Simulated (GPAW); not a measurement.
# Quasiparticle gap of CsPbF3 (Pm-3m) in GPAW, part 2 of 2

Aim: the G0W0 gap of CsPbF3 (Pm-3m) on LDA, step by step.

GPAW 26.7.0; LDA and many-body steps on it, plane waves. Known limits of the many-body steps: not at the basis limit; no spin-orbit coupling; coarse k mesh.

So far. Step 2 (Ground state): The gap is direct, at (0.500, 0.500, 0.500). Step 3 (Empty states on the mesh, 2×2×2 mesh, 376 bands): On this mesh the gap is 2.393 eV.

## 4. Screening and self-energy, 2×2×2 mesh, 170 bands, screening to 78 eV

G0W0 replaces the xc potential by the self-energy, built once from these orbitals. Only a window of levels is corrected, while the sums run over the empty bands that the input names.

This step: G0W0 on LDA, plane waves, PAW.

Contents of run.py:

```python
import json
import numpy as np
from gpaw.mpi import world
from gpaw.response.g0w0 import G0W0

gw = G0W0('full.gpw',
    filename='gw',
    kpts=[0, 3],
    bands=(20, 24),
    ecut=78,
    nbands=170,
    integrate_gamma='WS',
    ppa=True)
gw.calculate()
res = {mode: {k: v for k, v in r.items() if k != 'sigma_eskwn'}
       for mode, r in gw.all_results.items()}

if world.rank == 0:
    with open('result.json', 'w') as f:
        json.dump(res, f, default=lambda x: x.tolist())
```

Run with:

```bash
$ mpirun -n 4 gpaw python run.py
```

Numbers of over 12 decimals in the logs are rounded to 6 here.

The log of the run:

```text
Using integrator: PointIntegrator
FrequencyGridDescriptor(from 0.000+0.000j to 0.000+27.211j eV, 2 points)
Nonperiodic BCs:  [False False False]
Using integrator: PointIntegrator
FrequencyGridDescriptor(from 0.000+0.000j to 0.000+27.211j eV, 2 points)
Nonperiodic BCs:  [False False False]
  ___  _ _ _
 |   || | | |
 | | || | | |
 |__ ||_____|
 |___|

BZ k-points: Symmetries present (total): 48

  [... matrices ...]
8 k-points: 2 x 2 x 2 Monkhorst-Pack grid + [1/4,1/4,1/4]
4 k-points in the irreducible part of the Brillouin zone
       k-points in crystal coordinates                weights
   0:     0.00000000    0.00000000    0.00000000          1/8
   1:     0.50000000    0.00000000    0.00000000          3/8
   2:     0.50000000    0.50000000    0.00000000          3/8
   3:     0.50000000    0.50000000    0.50000000          1/8

Distributing spins, k-points and bands (1 x 2 x 4) over 4 processes
Number of blocks: 1

Quasi particle states:
k-points (IBZ indices): [0, 3]
Band range: (20, 24)
  [... matrices ...]
Computational parameters:
Plane wave cut-off: 78 eV
Number of bands: 170
Coulomb cutoff: None
Broadening: 0.1 eV

fxc modes: GW
Kernel: RPA
Using Godby-Needs plasmon-pole approximation:
  Fitting energy: i*E0, E0 = 1.000 Hartree
Summing all q:

Calculating screened Coulomb potential
No Coulomb truncation
FrequencyGridDescriptor(from 0.000+0.000j to 0.000+27.211j eV, 2 points)
Removing empty qpoint cache files...

Calculating chi0 body with:
    Ground state adapter containing:
    Number of spins: 1
    Number of kpoints: 8
    Number of irreducible kpoints: 4
    Number of completely occupied states: 22
    Number of partially occupied states: 22
    Occupied states memory: 6.607452 M / cpu

    Linear response parametrization:
    q_c: [0.0, 0.0, 0.0]
    Number of frequency points: 2
    Planewave cutoff: 78.0
    Number of bands: 170
    Number of planewaves: 171
    Broadening (eta): 1e-06
    comm.size: 4
    kncomm.size: 4
    blockcomm.size: 1

    Memory estimate of potentially large arrays:
        chi0_wGG: 0.892365 M / cpu
Integrating chi0 body.

Symmetries of q_c:
    Direct symmetries (Uq -> q): 48
    Indirect symmetries (TUq -> q): 0
In total 48 allowed symmetries.

  [... matrices ...]
4 groups of equivalent kpoints. 50.0% reduction.

Integral kind: response function
Integrating chi0 head and wings.

Symmetries of q_c:
    Direct symmetries (Uq -> q): 48
    Indirect symmetries (TUq -> q): 0
In total 48 allowed symmetries.

  [... matrices ...]
4 groups of equivalent kpoints. 50.0% reduction.

Integral kind: response function wings

Calculating chi0 body with:
    Ground state adapter containing:
    Number of spins: 1
    Number of kpoints: 8
    Number of irreducible kpoints: 4
    Number of completely occupied states: 22
    Number of partially occupied states: 22
    Occupied states memory: 6.607452 M / cpu

[... the further q-points ...]

Results:
f:      Occupation numbers
eps:     KS-eigenvalues [eV]
vxc:     KS vxc [eV]
exx:     Exact exchange [eV]
sigma:   Self-energies [eV]
dsigma:  Self-energy derivatives
Z:       Renormalization factors
qp:      QP-energies [eV]

k-point 0 (0): (0.000, 0.000, 0.000)                GW
band       f     eps     vxc     exx   sigma  dsigma       Z      qp
                                                                   GW
  20   1.000   0.255 -22.963 -30.298   5.823  -0.324   0.755  -0.887
  21   1.000   0.255 -22.963 -30.298   5.824  -0.324   0.755  -0.887
  22   0.000   8.176  -9.773  -4.852  -3.569  -0.166   0.857   9.335
  23   0.000   8.387  -8.750  -4.052  -3.429  -0.165   0.858   9.476

k-point 1 (3): (0.500, 0.500, 0.500)                GW
band       f     eps     vxc     exx   sigma  dsigma       Z      qp
                                                                   GW
  20   1.000   0.419 -23.268 -30.767   5.951  -0.323   0.756  -0.751
  21   1.000   4.044 -24.256 -27.890   3.265  -0.255   0.797   3.750
  22   0.000   6.437 -11.834  -7.075  -3.258  -0.178   0.849   7.710
  23   0.000   6.437 -11.834  -7.075  -3.258  -0.178   0.849   7.710
```

It took 18 s on 4 MPI ranks of Arm Neoverse V1, shared host; peak memory 1.5 GiB; 72 s of CPU time.

This step gave:

```yaml
g0w0_gap_on_the_points_computed: 3.960 eV
least_direct_g0w0_gap_on_the_computed_points: 3.960 eV
z_at_the_valence_top: 0.7971
z_at_the_conduction_bottom: 0.8486
starting_gap_on_the_mesh: 2.393 eV
k_of_the_valence_top: 0.5, 0.5, 0.5
k_of_the_conduction_bottom: 0.5, 0.5, 0.5
```

The gap on the mesh goes from 2.39 eV to 3.96 eV, a correction of +1.57 eV.

Limits: finite bands, cutoff and mesh; no spin-orbit coupling; coarse k mesh. v1 is the top filled band, c1 the lowest empty one. Levels before and after the correction, in eV, zero at the valence-band top of each column:

|  | conduction bottom | valence top |
| --- | --- | --- |
| Kohn-Sham | 2.39 | 0.00 |
| G0W0 | 3.96 | 0.00 |

|  | level | energy (eV) |
| --- | --- | --- |
| Kohn-Sham | (0.5 0.5 0.5) v2 | -3.624 |
| Kohn-Sham | (0.5 0.5 0.5) v1 | 0.000 |
| Kohn-Sham | (0.5 0.5 0.5) c1-c2 | 2.393 |
| G0W0 | (0.5 0.5 0.5) v2 | -4.500 |
| G0W0 | (0.5 0.5 0.5) v1 | 0.000 |
| G0W0 | (0.5 0.5 0.5) c1-c2 | 3.960 |

## 5. Where the time went

Times are wall times on 4 MPI ranks of Arm Neoverse V1, shared host, good to a factor of about two.

| step | time | share | memory (GiB) |
| --- | --- | --- | --- |
| ground state | 13 s | 15 % | 0.78 |
| empty states on the mesh | 55 s | 64 % | 4.1 |
| screening and self-energy | 18 s | 21 % | 1.5 |

## 6. What came out

- LDA gap: 2.39 eV, direct
- G0W0 gap on the mesh: 3.96 eV
- GW settings: 2×2×2 mesh, 170 bands, screening to 78 eV, Godby-Needs plasmon pole
- known limits: not at the basis limit; no spin-orbit coupling; coarse k mesh

**Reading.** G0W0 moves the gap on the mesh from 2.39 eV to 3.96 eV (+1.57 eV), with Z of 0.80 and 0.85 at the edges. Only 2 of the mesh's irreducible points were corrected, so a valley elsewhere could overtake. The dearest step here is «empty states on the mesh». Bands and cutoff are finite, so the gap is not at the basis limit. The miss can reach some tenths of an eV and take either sign; the mesh is an error of its own. These stock PAW sets were not made for GW. In the G0W0 run levels were corrected at 2 k points alone, so a gap called «on the mesh» is the least over those, and an edge elsewhere would be missed. The 2×2×2 mesh is coarse for this cell, which bears on the long-range parts of exchange and screening. Where an edge is built on 6p states of lead, bismuth or thallium, scalar-relativistic gaps usually stand too wide, by a few tenths to over one eV. This is the ideal cubic cell; many perovskites, halides above all, are cubic only on average, and local tilts or off-centring can widen the gap. The many-body steps are scalar-relativistic: spin-orbit coupling is not in them.

[Paths, hosts, dates, memory and timing lines, banners, echoed tables and standing remarks are left out of the program output.]

[Logs are printed without paths, hosts, clocks, repeated set-up lines and the standing remarks that a program may print on its own settings, such as how far it seeks lower states.]

[Runs of the session that timed out or met a known fault of the program may be left out.]

[Hosts, paths, dates, database ids (printed as entryN), source tags and the programs' standing remarks are cut or masked in the printed files.]
